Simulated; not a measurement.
# The self-interstitial N_i (6-fold void) in Al3GaN4 (Pm) at charge −1, part 2 of 2

One charge state (−1) of a self-interstitial in Al3GaN4 (Pm), run in a cell of 96 host atoms with 1 N put in.

Plane-wave PAW DFT, PBEsol and r2SCAN; relaxation and single points of a defect supercell at fixed charge in a uniform background.

So far: Starting point; Relaxation, PBEsol.

### Step 3. Single point on the relaxed structure

Level of this step: plane-wave PAW DFT, PBEsol; single point of a charged defect supercell on the structure relaxed with PBEsol.

Defect states can disperse in a cell of this size, so the energy is taken again at a 2×2×2 shifted mesh, on the relaxed structure. This run also reports how far each state near the gap is spread, and the spin density at the nuclei.

The sampling is now a 2×2×2 shifted mesh.

Input file qm1_M2.point/input.yaml:

```yaml
crystal:
  checkpoint: "../qm1_M2.relax.run"
  host: checkpoint
total_charge: -1
basis:
  ecutwfc: 420
  xc_grid: 2
hamiltonian:
  xc: pbesol
kpoints:
  mp_grid: { grid: [2, 2, 2], shift: [0.5, 0.5, 0.5] }
magnetization:
  spin_polarized: true
  initial_magnetization: 2
  spin_locking: { lock_magnetization: hard }
scf:
  occupations: { method: fermi_dirac, width: 0.01 }
  max_iter: 100
output:
  forces: true
  eigenvalues: true
  charged_corrections:
    epsilon: [4.99, 4.79, 4.8]
    static_epsilon: [9.98, 8.63, 8.67]
    defect_position: [0.408744, 0.288057, 0.022429]
  eigenstates: { localisation: true }
  populations: true
  efg: {}
  band_densities: [{ bands: [v1, v1] }, { bands: [c1, c1] }]
  write_density: true
  write_potential: true
  volumetric_format: npy
checkpoint:
  read: "../qm1_M2.relax.run"
  write: "../qm1_M2.point.run"
  compress: false
  write_wavefunctions: false
  write_every: 100000
```

Started as:

```sh
dft run input.yaml --threads 4 --pin off --max-ram 14131MiB --backend cpu --events-out ev --progress --plain --runs-dir out
```

Numbers of over 12 decimals in the logs are rounded to 6 here.

What it wrote:

```text
[...]
crystal.checkpoint: the structure is that of <dir>, a `relax` run, at its step 23: its result, under pbesol at a charge of -1 e; 97 atoms read, 0 with a starting moment; crystal.structure_sha256 for this input is
[...]
Crystal: 97 atoms, lattice volume = 1026.364 Å³
Basis set: ecut = 420 eV, 20007 PW (Γ), exchange–correlation on 144×128×150 points (8 copies of the dense FFT grid, shifted against one another)
Bands: 353, of which v1, the nominal top of the filled ones, is band 255 counted from 1 (254 counted from 0)
Symmetry: 1 space group operations
[...]
k-points: 4 of 8 (time reversal used)
[...]
Stability of the state it starts from, as read at its close in the collinear treatment: not read negative (Ritz values of 1 − χ₀K, real part plus size of imaginary part, from 0.89 to 0.97, by its mixing steps under no symmetry); [...]
Starting moments: Σ|m| = 2 μB on 97 of 97 sites; this step starts from the density that it was given
[...]
iter 1 solved again at ethr=4.79e-8 eV; its pass at ethr=3.10e-3 eV (dr2=2.44e-4 eV) is discarded
[...]
SCF iter   5: F=-82450.222507 eV  HF=-82450.222507 eV  |F-HF|=4.34e-8  |Δ(HF+E_count)|=   4.19e-8  Δρ=1.27e-6 (↑1.09e-6 ↓1.27e-6)  dr2=5.11e-8  dr2_m=1.80e-9  M=2.000 μB ∫|m|=2.114 μB  ethr=1.96e-11  ⟨swp⟩=10.2  Hψ=15522  notcnv=0
SCF 1 converged in 5 iterations: F = -82450.222507 eV  dr2 = 5.11e-8
[...]
SCF converged after 5 iterations
Magnetization: 2.0000 μB (256.0000 up, 254.0000 down)
Absolute magnetization: 2.1171 μB (∫|ρ↑−ρ↓|, with the PAW one-centre terms)
[...]
Per-site moments (μB) at R_I (Å): [(-0.000824122, 0.784656), (0.00022683, 0.778178), (0.000506818, 0.782191), [... 94 left out ...]
Free energy (F): -82450.222507 eV
[...]
Internal energy: -82450.222507 eV  (E = F + TS)
E sigma→0 (E₀):  -82450.222507 eV
Fermi energy:    9.481820 (↑ 10.490639, ↓ 9.481820) eV
[...]
--- Forces (eV/Å), atoms counted from 1 ---
  atom   1  Al    -0.00528834     0.00218210     0.00849328
  atom   2  Al     0.00208625    -0.00083713     0.00081204
  [... 12 atoms left out ...]
  atom  15  N      0.00053865    -0.00808347    -0.01047338
  [... 1 atom left out ...]
  atom  17  Al     0.00195544    -0.00034900     0.00017874
  [... 6 atoms left out ...]
  atom  24  N      0.00261138    -0.00070822    -0.00534486
  [... 6 atoms left out ...]
  atom  31  N      0.00134884    -0.01516651     0.00182647
  [... 22 atoms left out ...]
  atom  54  N     -0.00664735     0.00694107    -0.00187200
  [... 3 atoms left out ...]
  atom  58  Al    -0.00080036     0.01875091     0.00752994
  [... 8 atoms left out ...]
  atom  67  Al    -0.00303697    -0.00180561    -0.00748520
  [... 6 atoms left out ...]
  atom  74  Al     0.00443211    -0.00198962    -0.00363766
  [... 22 atoms left out ...]
  atom  97  N      0.00159198    -0.01478268    -0.00301982
  max |Σ_I F_I| component: 4.84e-5 eV/Å
--- PAW observables at the nuclei: V_zz in 10²¹ V/m², potentials from the cell's mean, atoms counted from 1 ---
  atom   1  Al V_zz =    -1.649147   η = 0.5959   by run symmetry: allowed
            electrostatic potential = -1231.766390 V   contact ρ = 10039.891750 e/Å³   contact ρ_s (e/Å³): all electrons -0.060054, valence -0.059847
  [... 26 lines on atoms farther from the defect left out ...]
  atom  15  N  V_zz =    +2.409699   η = 0.4667   by run symmetry: allowed
[...]
atom  17  Al V_zz =    -0.965594   η = 0.9316   by run symmetry: allowed
[...]
atom  24  N  V_zz =    +2.895083   η = 0.2034   by run symmetry: allowed
[...]
atom  31  N  V_zz =    -2.315467   η = 0.8051   by run symmetry: allowed
[...]
atom  54  N  V_zz =    -0.611864   η = 0.5983   by run symmetry: allowed
[...]
atom  58  Al V_zz =    -3.140651   η = 0.3246   by run symmetry: allowed
[...]
atom  67  Al V_zz =    -3.126673   η = 0.7388   by run symmetry: allowed
[...]
atom  74  Al V_zz =    -1.698396   η = 0.9137   by run symmetry: allowed
[...]
atom  97  N  V_zz =    -9.604598   η = 0.0269   by run symmetry: allowed
[...]
F Makov-Payne    = n/a  (the rows are of the electrons' constant alone; dft place-levels tells what screens the charge)
[...]
--- Band table (eV; the first three rows and the last of 8) ---
[...]
[... further k-points left out ...]
--- Löwdin populations: 97 sites ---
  site symbol       q [e]    m [muB]
     0     Al      1.9187    -0.0103
     1     Al      1.9181     0.0007
  [... 12 atoms left out ...]
    14      N      5.8467     0.0152
  [... 1 atom left out ...]
    16     Al      1.9188    -0.0104
  [... 6 atoms left out ...]
    23      N      5.8542     0.1993
  [... 6 atoms left out ...]
    30      N      5.8119     0.1357
  [... 22 atoms left out ...]
    53      N      5.9440     0.1823
  [... 3 atoms left out ...]
    57     Al      1.9336    -0.0163
  [... 8 atoms left out ...]
    66     Al      1.9308    -0.0145
  [... 6 atoms left out ...]
    73     Al      1.9252    -0.0113
  [... 22 atoms left out ...]
    96      N      5.6363     1.1753
  spilling = 0.005621 (of n_electrons = 510.000000)
--- Band densities, each state counted as filled ---
  window                                       electrons  max residual (eV)  cut levels
  bands: [v1, v1]                    1.000000 + 1.000000             1.8e-4           0
  bands: [c1, c1]                    1.000000 + 1.000000             1.9e-4           0
```

The job ended after 2.4 min (4 threads of Intel Xeon Platinum 8488C (Sapphire Rapids), shared host; peak memory 6.8 GiB; 8.8 min of CPU time).

The column dr2 measures how far the density is from self-consistency, as an energy; F and HF (Harris–Foulkes) agree once it is small.

Under PBEsol at a 2×2×2 shifted mesh the largest force component on this structure is 0.02 eV/Å.

From eigenstates.tsv, first k-point; energies on the run's zero. The participation number counts the atoms that a state is spread over, of 97; bands count from 0.

```csv
spin,band,energy (eV),occupation,participation,largest share on,share
down,248,7.394,1.00,53.0,N31,0.04
down,249,7.424,1.00,48.2,N79,0.05
down,250,7.463,1.00,53.0,N15,0.05
down,251,7.620,1.00,52.3,N15,0.05
down,252,7.651,1.00,39.2,N15,0.08
down,253,9.096,1.00,4.8,N97,0.40
down,254,9.877,0.00,4.6,N97,0.43
down,255,10.263,0.00,3.9,N97,0.49
down,256,12.036,0.00,84.8,N87,0.02
down,257,12.497,0.00,84.4,Al34,0.02
down,258,12.769,0.00,82.3,Ga12,0.03
up,250,7.436,1.00,53.0,N15,0.05
up,251,7.594,1.00,53.1,N15,0.04
up,252,7.620,1.00,39.1,N15,0.08
up,253,8.685,1.00,5.8,N97,0.37
up,254,8.755,1.00,6.2,N97,0.36
up,255,8.954,1.00,4.9,N97,0.42
up,256,12.023,0.00,84.9,N87,0.02
up,257,12.489,0.00,84.7,Al34,0.02
up,258,12.757,0.00,82.5,Ga12,0.03
up,259,12.918,0.00,91.2,Ga4,0.02
up,260,13.004,0.00,85.0,Ga52,0.02
```

Under PBEsol at the first k-point of a 2×2×2 shifted mesh, the highest filled state is spin down, spread over 5 of 97 atoms, and the lowest empty one, 0.78 eV above it, is spin down, spread over 5 of 97 atoms.

Valence electrons by atom (Löwdin), nearest atoms first, with the excess over far atoms of the same element, which can also hold differences between inequivalent host sites (the log counts sites from 0):

```csv
atom,distance from the centre (Å),electrons,excess
N97,0.42,5.636,-0.309
Al58,1.78,1.934,0.013
Al67,1.86,1.931,0.010
Al1,2.01,1.919,-0.002
N24,2.02,5.854,-0.091
N15,2.14,5.847,-0.098
N54,2.15,5.944,-0.001
Al74,2.36,1.925,0.004
```

The largest moments in the atoms' spheres: N97 0.88, N24 0.16, N54 0.14, N31 0.11, N77 0.11, N21 0.02 μB.

Isotropic hyperfine couplings from the contact spin densities (Fermi contact term with core polarisation, no dipolar part), the largest:

```csv
atom,isotope,distance from the centre (Å),contact spin density (e/Å³),A (MHz)
Ga20,69Ga,3.85,1.42,113.4
Ga44,69Ga,4.44,1.07,85.4
N24,14N,2.02,1.03,24.6
N31,14N,2.56,0.763,18.3
Al67,27Al,1.86,-0.191,-16.5
N54,14N,2.15,0.641,15.3
N97,14N,0.42,0.591,14.1
N77,14N,2.66,0.568,13.6
Al58,27Al,1.78,-0.157,-13.6
Al74,27Al,2.36,-0.156,-13.5
```

Spin density in the ac plane at fractional y = 0.288, through the centre, with atoms of Al and Ga and N within 0.45 Å of it.

Values in e/Å³, 13 rows by 16 columns, each cell a mean:
```
0.00 0.00 0.00 0.00 0.00 0.03 0.08 0.17 0.04 0.00 0.00 0.00 0.00 0.00 0.00 0.00
0.00 0.00 0.00 0.00 0.00 0.00 0.00 0.00 0.04 0.03 0.00 0.00 0.00 0.00 0.00 0.00
0.00 0.00 0.00 0.00 0.00 0.00 0.00 0.00 0.02 0.02 0.01 0.00 0.00 0.00 0.00 0.00
0.00 0.00 0.00 0.00 0.00 0.00 0.00 0.00 0.00 0.01 0.01 0.00 0.00 0.00 0.00 0.00
0.00 0.00 0.00 0.00 0.00 0.00 0.00 0.00 0.00 0.00 0.00 0.00 0.00 0.00 0.00 0.00
0.00 0.00 0.00 0.00 0.00 0.00 0.00 0.00 0.00 0.00 0.00 0.00 0.00 0.00 0.00 0.00
0.00 0.00 0.00 0.00 0.00 0.00 0.00 0.00 0.00 0.00 0.00 0.00 0.00 0.00 0.00 0.00
0.00 0.00 0.00 0.00 0.00 0.00 0.00 0.00 0.00 0.00 0.00 0.00 0.00 0.00 0.00 0.00
0.00 0.01 0.00 0.00 0.00 0.00 0.00 0.00 0.00 0.00 0.00 0.00 0.00 0.00 0.00 0.00
0.00 0.00 0.00 0.01 0.02 0.01 0.00 0.00 0.00 0.00 0.00 0.00 0.00 0.00 0.00 0.00
0.00 0.00 0.00 0.01 0.03 0.07 0.01 0.00 0.00 0.00 0.00 0.00 0.00 0.00 0.00 0.00
0.00 0.00 0.00 0.00 0.02 0.03 0.04 0.05 0.00 0.00 0.00 0.00 0.00 0.00 0.00 0.00
0.00 0.00 0.00 0.00 0.00 0.07 0.37 0.44 0.06 0.00 0.00 0.00 0.00 0.00 0.00 0.00
```
Columns run along a (10.1 Å), rows up along c (10.8 Å). Atoms in or near the plane, at fractional coordinates: Al at (0.00, 0.17), Ga at (0.25, 0.34), N at (0.05, 0.34), N at (0.30, 0.17), Al at (0.00, 0.67), Ga at (0.25, 0.83), N at (0.05, 0.83), N at (0.31, 0.66), Ga at (0.75, 0.33), N at (0.56, 0.33), N at (0.82, 0.16), Al at (0.50, 0.66), Ga at (0.75, 0.83), N at (0.56, 0.83) and more.

Electrostatic potential energy in the ac plane at fractional y = 0.288, through the centre, with atoms of Al and Ga and N within 0.45 Å of it. With pseudopotentials it is smooth inside the atoms' cores, unlike the true potential.

Ten even steps from '0' (-22 eV) to '9' (12 eV), each cell a mean:
```
9999999999832589999999999999
8899987789998889999987899998
7568863347999887798643479998
3016732225899950067422258999
5127842236899961168522368999
7789975568999877799765689998
4579999867986545799998678864
5468999500574454689996005744
4468999511685444689996116854
5689998878997656899988789976
8999998899999889999988999998
9999999999999999999999999999
8999999999999889999999999998
8899987789999888999988899998
7568853347999875698643579998
3016732236999840077422268999
5237842237999962278422369999
7789986678999888899755689998
4579999746997556899998668875
5458999301785444689996005754
4468999624885444689997216854
5689998888987667899988889986
8999998889843689999988999999
9999999999600389999999999999
```
Columns run along a (10.1 Å; values clipped at the 3rd and 97th percentile), rows up along c (10.8 Å). Atoms in or near the plane, at fractional coordinates: Al at (0.00, 0.17), Ga at (0.25, 0.34), N at (0.05, 0.34), N at (0.30, 0.17), Al at (0.00, 0.67), Ga at (0.25, 0.83), N at (0.05, 0.83), N at (0.31, 0.66), Ga at (0.75, 0.33), N at (0.56, 0.33), N at (0.82, 0.16), Al at (0.50, 0.66), Ga at (0.75, 0.83), N at (0.56, 0.83) and more.

Valence density in the ac plane at fractional y = 0.288, through the centre, with atoms of Al and Ga and N within 0.45 Å of it. It is the smooth field of the valence electrons, not physical close to the nuclei.

Values in units of 1e0 e/Å³, 13 rows by 16 columns, each cell a mean:
```
0.2 0.2 0.1 0.1 0.2 0.3 1.2 1.1 0.3 0.1 0.1 0.1 0.2 0.2 0.1 0.1
1.3 1.2 0.4 1.8 2.8 0.4 0.2 0.3 1.0 1.2 0.4 1.3 2.5 0.4 0.1 0.3
1.4 1.4 0.5 2.2 3.5 0.4 0.1 0.3 1.3 1.6 0.5 1.6 3.1 0.4 0.1 0.3
0.3 0.3 0.1 0.3 0.8 0.9 0.3 0.2 0.3 0.3 0.1 0.3 0.8 0.9 0.3 0.2
0.2 0.2 0.1 0.3 1.5 1.9 0.5 0.2 0.2 0.2 0.1 0.3 1.5 1.9 0.6 0.2
0.2 0.2 0.1 0.1 0.3 0.3 0.1 0.1 0.2 0.2 0.1 0.1 0.3 0.3 0.2 0.1
0.1 0.1 0.1 0.1 0.1 0.1 0.1 0.1 0.1 0.1 0.1 0.1 0.1 0.1 0.1 0.1
0.6 0.5 0.2 0.5 0.7 0.3 0.1 0.2 0.5 0.5 0.2 0.3 0.5 0.3 0.1 0.2
1.8 1.7 0.6 2.9 4.0 0.4 0.1 0.4 1.7 1.7 0.6 2.4 4.1 0.4 0.1 0.4
0.6 0.5 0.2 0.4 0.7 0.4 0.2 0.2 0.6 0.6 0.2 0.5 0.8 0.4 0.2 0.2
0.1 0.2 0.1 0.4 1.7 1.6 0.4 0.1 0.1 0.2 0.1 0.3 1.3 1.8 0.6 0.2
0.3 0.3 0.1 0.3 0.7 0.7 0.4 0.3 0.3 0.2 0.1 0.2 0.8 1.0 0.4 0.2
0.2 0.2 0.1 0.1 0.1 0.4 1.8 1.6 0.4 0.1 0.1 0.1 0.1 0.1 0.1 0.1
```
Columns run along a (10.1 Å), rows up along c (10.8 Å). Atoms in or near the plane, at fractional coordinates: Al at (0.00, 0.17), Ga at (0.25, 0.34), N at (0.05, 0.34), N at (0.30, 0.17), Al at (0.00, 0.67), Ga at (0.25, 0.83), N at (0.05, 0.83), N at (0.31, 0.66), Ga at (0.75, 0.33), N at (0.56, 0.33), N at (0.82, 0.16), Al at (0.50, 0.66), Ga at (0.75, 0.83), N at (0.56, 0.83) and more.

### Step 4. Levels and charges at this geometry, r2SCAN

r2SCAN on the same structure is run to see how far the result rests on the functional, though not on the errors that semilocal functionals share; the sampling changes too, to one point at (¼, ¼, ¼), so differences hold both changes. This run also reports how far each state near the gap is spread, and the spin density at the nuclei.

The sampling is now one point at (¼, ¼, ¼).

qm1_M2.r2scan/input.yaml, as its differences from qm1_M2.point/input.yaml of step 3:

```diff
@@ -5,8 +5,8 @@
 basis:
-  ecutwfc: 420
+  ecutwfc: 500
   xc_grid: 2
 hamiltonian:
-  xc: pbesol
+  xc: r2scan
 kpoints:
-  mp_grid: { grid: [2, 2, 2], shift: [0.5, 0.5, 0.5] }
+  mp_grid: { grid: [1, 1, 1], shift: [0.25, 0.25, 0.25] }
 magnetization:
@@ -32,5 +32,5 @@
   volumetric_format: npy
+  elf: true
 checkpoint:
-  read: "../qm1_M2.relax.run"
-  write: "../qm1_M2.point.run"
+  write: "../qm1_M2.r2scan.run"
   compress: false
```

What it wrote:

```text
[...]
Warning: This run holds its total moment fixed (magnetization.spin_locking.lock_magnetization: hard) and mixes its density by anderson or broyden (scf.mixing.algorithm, typed or taken by auto). [...]
[...]
Crystal: 97 atoms, lattice volume = 1026.364 Å³
Basis set: ecut = 500 eV, 25977 PW (Γ), exchange–correlation on 150×144×160 points (8 copies of the dense FFT grid, shifted against one another)
Bands: 353, of which v1, the nominal top of the filled ones, is band 255 counted from 1 (254 counted from 0)
Symmetry: 1 space group operations
[...]
k-points: 1
[...]
Starting moments: Σ|m| = 2 μB on 2 of 97 sites
[...]
--- Band table (eV) ---
[...]
--- Löwdin populations: 97 sites ---
  site symbol       q [e]    m [muB]
     0     Al      1.8438    -0.0146
     1     Al      1.8445     0.0002
[...]
14      N      5.9191     0.0120
  [... 1 atom left out ...]
    16     Al      1.8457    -0.0153
[...]
23      N      5.9258     0.2029
[...]
30      N      5.8858     0.1335
[...]
53      N      6.0171     0.1782
  [... 3 atoms left out ...]
    57     Al      1.8591    -0.0237
  [... 8 atoms left out ...]
    66     Al      1.8571    -0.0240
  [... 6 atoms left out ...]
    73     Al      1.8502    -0.0187
  [... 22 atoms left out ...]
    96      N      5.6504     1.2747
  spilling = 0.006075 (of n_electrons = 510.000000)
--- Band densities, each state counted as filled ---
  window                                       electrons  max residual (eV)  cut levels
  bands: [v1, v1]                    1.000000 + 1.000000             1.5e-4           0
  bands: [c1, c1]                    1.000000 + 1.000000             1.6e-4           0
[key lines of the parts left out:]
SCF converged after 14 iterations
Magnetization: 2.0000 μB (256.0000 up, 254.0000 down)
Free energy (F): -83909.615503 eV
Fermi energy:    9.612612 (↑ 10.565768, ↓ 9.612612) eV
```

Elapsed: 82 s, on 4 threads; peak memory 4.8 GiB.

Under r2SCAN at one point at (¼, ¼, ¼) the largest force component on this structure is 0.22 eV/Å, so it isn't at rest in these settings.

Under r2SCAN at one point at (¼, ¼, ¼), the highest filled state is spin down, spread over 5 of 97 atoms, and the lowest empty one, 1.31 eV above it, is spin down, spread over 4 of 97 atoms.

The largest moments in the atoms' spheres: N97 0.96, N24 0.17, N54 0.14, N31 0.11, N77 0.11, N21 0.02 μB.

Isotropic hyperfine couplings from the contact spin densities (Fermi contact term with core polarisation, no dipolar part), the largest:

```csv
atom,isotope,distance from the centre (Å),contact spin density (e/Å³),A (MHz)
Ga20,69Ga,3.85,1.35,107.6
Ga44,69Ga,4.44,1.05,83.4
N97,14N,0.42,1.19,28.6
N24,14N,2.02,1.15,27.4
Al67,27Al,1.86,-0.249,-21.5
```

Spin density in the ac plane at fractional y = 0.288, through the centre, with atoms of Al and Ga and N within 0.45 Å of it.

Ten even steps from '0' (-0.01 e/Å³) to '9' (0.66 e/Å³), each cell a mean:
```
0000000000114410000000000000
0000000000001000000000000000
0000000000000000000000000000
0000000000000001000000000000
0000000000000000000000000000
0000000000000000000000000000
0000000000000000000000000000
0000000000000000000000000000
0000000000000000000000000000
0000000000000000000000000000
0000000000000000000000000000
0000000000000000000000000000
0000000000000000000000000000
0000000000000000000000000000
0000000000000000000000000000
0000000000000000000000000000
0000000000000000000000000000
0000000000000000000000000000
0000000000000000000000000000
0000000001000000000000000000
0000000011000000000000000000
0000000000011000000000000000
0000000000267310000000000000
0000000001369720000000000000
```
Columns run along a (10.1 Å), rows up along c (10.8 Å). Atoms in or near the plane, at fractional coordinates: Al at (0.00, 0.17), Ga at (0.25, 0.34), N at (0.05, 0.34), N at (0.30, 0.17), Al at (0.00, 0.67), Ga at (0.25, 0.83), N at (0.05, 0.83), N at (0.31, 0.66), Ga at (0.75, 0.33), N at (0.56, 0.33), N at (0.82, 0.16), Al at (0.50, 0.66), Ga at (0.75, 0.83), N at (0.56, 0.83) and more.

From the caveats of place-levels on the PBEsol run of this state at a 2×2×2 shifted mesh, each cut to its opening words:

- charge −1 (2 μB): its displacements don't fall off away from the defect: farther atoms stand 0.021 Å off the host's places
- charge −1 (2 μB): flagged: stability check not made

### Step 5. Summary of results

```yaml
charge: −1
total_moment: 2.00 μB, locked in the input
energy_over_the_lowest_state_of_this_charge_uncorrected: 2.42 eV
energy_gained_in_the_first_finished_relaxation_of_this_state_as_set_up: 5.05 eV, from the start as set up
largest_displacement_from_the_places_given_at_the_start_pbesol: 0.43 Å
neighbours_of_n97_pbesol: Al 1.87, Al 1.88, Al 1.94, N 2.20, N 2.28, N 2.33, N 2.37 Å
correction_by_place_levels_image_charge_and_alignment_pbesol: 0.11 eV
highest_filled_state_at_the_first_k_point_pbesol_2x2x2_shifted_mesh: spin down, spread over 5 of 97 atoms
lowest_empty_state_at_the_first_k_point_pbesol_2x2x2_shifted_mesh: 0.78 eV above it, spin down, spread over 5 of 97 atoms
largest_moment_in_an_atom_s_sphere_pbesol_2x2x2_shifted_mesh: 0.88 μB on N97
largest_contact_hyperfine_coupling_pbesol_2x2x2_shifted_mesh: 113 MHz (69Ga, Ga20)
highest_filled_state_at_the_first_k_point_r2scan_one_point_at: spin down, spread over 5 of 97 atoms
lowest_empty_state_at_the_first_k_point_r2scan_one_point_at: 1.31 eV above it, spin down, spread over 4 of 97 atoms
largest_moment_in_an_atom_s_sphere_r2scan_one_point_at: 0.96 μB on N97
```

In words: At charge −1 the cell relaxes by 5.05 eV from its start (a figure that depends in part on that start) in its first finished relaxation; after the last one (PBEsol) atoms stand up to 0.43 Å from the places given at the start; at the first k-point (PBEsol, 2×2×2 shifted mesh) the highest filled state is spread over 5 of 97 atoms and the lowest empty one lies 0.78 eV above it. place-levels (PBEsol) holds charge −1 at 0 μB (lowest) and 2 μB (2.42 eV over the lowest), and puts (0/−1) at 2.07 eV and (−1/−2) at 4.81 eV (no change of the lowest state) above the valence top, with a gap of 3.48 eV. Another run of this charge, with another spin or start, lies 2.42 eV lower under PBEsol at a 2×2×2 shifted mesh, so this is not the ground state. The energy fell by 5.047 eV from the randomly displaced start; against the sites as typed, N97 ends farthest off, by 0.43 Å, once the mean shift is taken out. Keep in mind (PBEsol results): PBEsol makes the gap too small and tends to spread out bound carriers.

[Logs are printed without paths, hosts, clocks, repeated set-up lines and the standing remarks that a program may print on its own settings, such as how far it seeks lower states.]

[Hosts, paths, dates, database ids (printed as entryN), source tags and the programs' standing remarks are cut or masked in the printed files.]

[A defect's name tells the site on which it was built; relaxed atoms can leave that site.]

[For some hosts the program warned that the k-mesh of the response run may be too coarse for force constants and the static dielectric constant; such warnings are not shown here.]
